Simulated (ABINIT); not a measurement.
# Excitons of MgF2 (Sellaite) on ever denser meshes, part 2 of 2

Aim: the absorption spectrum of MgF2 (Sellaite) with electron-hole interaction, and what each part of the kernel does.

ABINIT 10.8.3; PBE and many-body steps on it, plane waves. Known limits of the many-body steps: not at the basis limit; coarse k mesh; bindings not settled in the k mesh.

So far. Step 12 (Empty states on the mesh, 6×6×10 mesh, 36 bands): On this mesh the gap is 7.152 eV. Step 13 (k mesh (6×6×10)): The lowest state lies at 9.810 eV, 1.327 eV under the direct gap.

**14. Empty states on the mesh, 8×8×12 mesh, 36 bands**

This step: DFT, PBE, plane waves, norm-conserving pseudopotentials.

Input file run.abi:

```
acell 3*1.0 Angstrom
rprim 
  4.625000000000 0.000000000000 0.000000000000
  0.000000000000 4.625000000000 0.000000000000
  0.000000000000 0.000000000000 3.052000000000
ntypat 2
znucl 12 9
natom 6
typat 1 1 2 2 2 2
xred 
  0.000000000000 0.000000000000 0.000000000000
  0.500000000000 0.500000000000 0.500000000000
  0.303000000000 0.303000000000 0.000000000000
  0.197000000000 0.803000000000 0.500000000000
  0.697000000000 0.697000000000 0.000000000000
  0.803000000000 0.197000000000 0.500000000000
pp_dirpath "pseudos"
pseudos "Mg.upf, F.upf"
ecut 38
ngkpt 8 8 12
nshiftk 1
shiftk 0 0 0
kptopt 1
chksymbreak 0
iscf -2
irdden 1
istwfk *1
nband 36
nbdbuf 4
tolwfr 1e-09
nstep 60
prtvol 0
indata_prefix "in"
outdata_prefix "out"
tmpdata_prefix "tmp"
```

Launch:

```bash
OMP_NUM_THREADS=1 mpirun -n 4 abinit run.abi > log
```

Elapsed: 85 s, on 4 MPI ranks of Arm Neoverse V1, shared host; peak memory 0.54 GiB; 5.6 min of CPU time.

This step gave:

| Quantity | Value |
| --- | --- |
| gap | 7.152 eV |
| k of the valence top | 0, 0, 0 |
| k of the conduction bottom | 0, 0, 0 |
| least direct gap | 7.152 eV |
| k points computed | 105 |
| lowest point of the top converged band, above the valence top | 15.09 eV |

On this mesh the gap is 7.152 eV.

**15. k mesh (8×8×12)**

This step: Bethe-Salpeter equation on PBE with a scissors shift, plane waves, norm-conserving pseudopotentials.

run.abi: that of step 14 with these lines changed.

```diff
@@ -24,10 +24,21 @@
 chksymbreak 0
-iscf -2
+istwfk *1
+occopt 1
+irdwfk 1
+optdriver 99
+bs_calctype 1
+mbpt_sciss 3.985 eV
+bs_loband 23
+nband 25
+bs_exchange_term 1
+bs_coulomb_term 21
+bs_coupling 0
+bs_algorithm 1
+bs_freq_mesh 0 14 0.1 eV
+zcut 0.1 eV
+ecuteps 3
+ecutwfn 19
+inclvkb 2
+mdf_epsinf 2.01
 irdden 1
-istwfk *1
-nband 36
-nbdbuf 4
-tolwfr 1e-09
-nstep 60
-prtvol 0
 indata_prefix "in"
```

Elapsed: 96 s, on 4 MPI ranks; peak memory 1.9 GiB.

This step gave:

```yaml
direct_gap_of_the_transition_levels: 11.14 eV
transitions_in_the_window: 1536
first_strong_exciton_over_a_fiftieth_of_the_strongest_listed: 10.66 eV
lowest_state: 9.809 eV
binding_of_the_lowest_state_below_the_direct_gap: 1.328 eV
coulomb_term_of_one_mesh_cell: 0.5510 eV
```

The lowest state lies at 9.809 eV, 1.328 eV under the direct gap.

The window of bands is narrower than in the first exciton run, so this row is not like for like with it.

**16. Triplet (no exchange term)**

run.abi: that of step 15 with these lines changed.

```diff
@@ -19,3 +19,3 @@
 ecut 38
-ngkpt 8 8 12
+ngkpt 4 4 4
 nshiftk 1
@@ -30,6 +30,6 @@
 mbpt_sciss 3.985 eV
-bs_loband 23
-nband 25
-bs_exchange_term 1
-bs_coulomb_term 21
+bs_loband 15
+nband 26
+bs_exchange_term 0
+bs_coulomb_term 11
 bs_coupling 0
@@ -41,4 +41,3 @@
 inclvkb 2
-mdf_epsinf 2.01
-irdden 1
+irdscr 1
 indata_prefix "in"
```

Elapsed: 51 s, on 4 MPI ranks; peak memory 0.58 GiB.

The lowest triplet lies at 9.445 eV; without spin-orbit coupling triplets are dark, so no spectrum is read.

**17. First band above the last**

run.abi: that of step 16 with these lines changed.

```diff
@@ -30,5 +30,5 @@
 mbpt_sciss 3.985 eV
-bs_loband 15
+bs_loband 27
 nband 26
-bs_exchange_term 0
+bs_exchange_term 1
 bs_coulomb_term 11
@@ -37,3 +37,3 @@
 bs_freq_mesh 0 14 0.1 eV
-zcut 0.1 eV
+zcut 0.15 eV
 ecuteps 3
```

Wall time 2 s (4 MPI ranks); peak memory 0.14 GiB.

The run stopped with an error after 2 s.

The program's words: Wrong number of transitions: my_hsize= 0

The fault put into this input: a window without a filled band.

**18. The runs together**

Times are wall times on 4 MPI ranks of Arm Neoverse V1, shared host. The host was busy with other work, so they are no guide to cost.

```tsv
run	mesh	transitions	broadening (eV)	direct gap (eV)	lowest state (eV)	binding (eV)	mesh cell's term (eV)	tallest peak (eV)	height	time
excitons	4×4×4	1280	0.1	11.137	9.463	1.674	1.308	9.90	3.08	62 s
model screening	4×4×4	128	0.1	11.137	9.669	1.468	1.261	11.00	0.756	5.3 s
k mesh (4×4×6)	4×4×6	192	0.1	11.137	9.729	1.408	1.102	10.90	0.870	6.4 s
k mesh (6×6×8)	6×6×8	576	0.1	11.137	9.805	1.332	0.764	10.80	0.766	20 s
k mesh (6×6×10)	6×6×10	720	0.1	11.137	9.810	1.327	0.709	10.80	0.743	27 s
k mesh (8×8×12)	8×8×12	1536	0.1	11.137	9.809	1.328	0.551	10.70	0.894	96 s
triplet (no exchange term)	4×4×4	1280	0.1	11.137	9.445	1.692	1.308	-	-	51 s
```

**19. What came out**

- excitons: lowest state 9.463 eV (not settled in the k mesh)
- model screening: lowest state 9.669 eV (not settled in the k mesh)
- k mesh (4×4×6): lowest state 9.729 eV (not settled in the k mesh)
- k mesh (6×6×8): lowest state 9.805 eV (not settled in the k mesh)
- k mesh (6×6×10): lowest state 9.810 eV (not settled in the k mesh)
- k mesh (8×8×12): lowest state 9.809 eV
- triplet (no exchange term): lowest state 9.445 eV (not settled in the k mesh)

In words: On the 4×4×4 mesh the lowest exciton lies at 9.463 eV, 1.674 eV below the direct gap; one cell of the mesh carries a screened Coulomb term of 1.31 eV by a cubic estimate, rough for this lattice, so this binding is not shown settled. That state is dark or weak; the first strong one lies at 9.846 eV. Bindings below are those of the lowest state. Between the two densest meshes the binding falls by -0.01 of the fall in the mesh cell's term (the screened Coulomb energy of a charge repeated on the supercell that the mesh stands for), so it has nearly stopped following the mesh. Model screening, against «excitons (4×4×4)»: the lowest state moves by +0.207 eV (keys changed: bs_loband, nband, bs_coulomb_term, irdscr, mdf_epsinf and irdden). k mesh (4×4×6), against «model screening (4×4×4)»: the lowest state moves by +0.060 eV (keys changed: ngkpt). k mesh (6×6×8), against «k mesh (4×4×6)»: the lowest state moves by +0.076 eV (keys changed: ngkpt). k mesh (6×6×10), against «k mesh (6×6×8)»: the lowest state stays within 0.01 eV (keys changed: ngkpt). k mesh (8×8×12), against «k mesh (6×6×10)»: the lowest state stays within 0.01 eV (keys changed: ngkpt). Triplet (no exchange term), against «excitons (4×4×4)»: the lowest state moves by −0.017 eV (keys changed: bs_exchange_term). Triplets are dark. A rigid shift treats all transitions alike. In the G0W0 table the openings from the upper filled bands to the empty bands at the same k run from +3.97 to +4.37 eV (median +4.35), where the shift is +3.98 eV, so peaks stand off by such differences. Lines within a few meV of each other can be one level split by numerical noise, or distinct levels. Screening is static and electronic alone, and only transitions inside the band window count. The 4×4×4 mesh is coarse for this cell, which bears on the long-range parts of exchange and screening.

[Paths, hosts, dates, memory and timing lines, banners, echoed tables and standing remarks are left out of the program output.]

[Logs are printed without paths, hosts, clocks, repeated set-up lines and the standing remarks that a program may print on its own settings, such as how far it seeks lower states.]

[Runs of the session that timed out or met a known fault of the program may be left out.]

[Hosts, paths, dates, database ids (printed as entryN), source tags and the programs' standing remarks are cut or masked in the printed files.]

[G0W0 gaps are taken among the corrected bands and points alone; a level outside them can change the order at an edge.]

[Where the unnamed code stands beside ABINIT at settings called matched, ABINIT's density can come from a denser mesh and the files from another edition; pairs whose starting gaps differed by over 0.03 eV were left out, so agreement reads better than it is.]
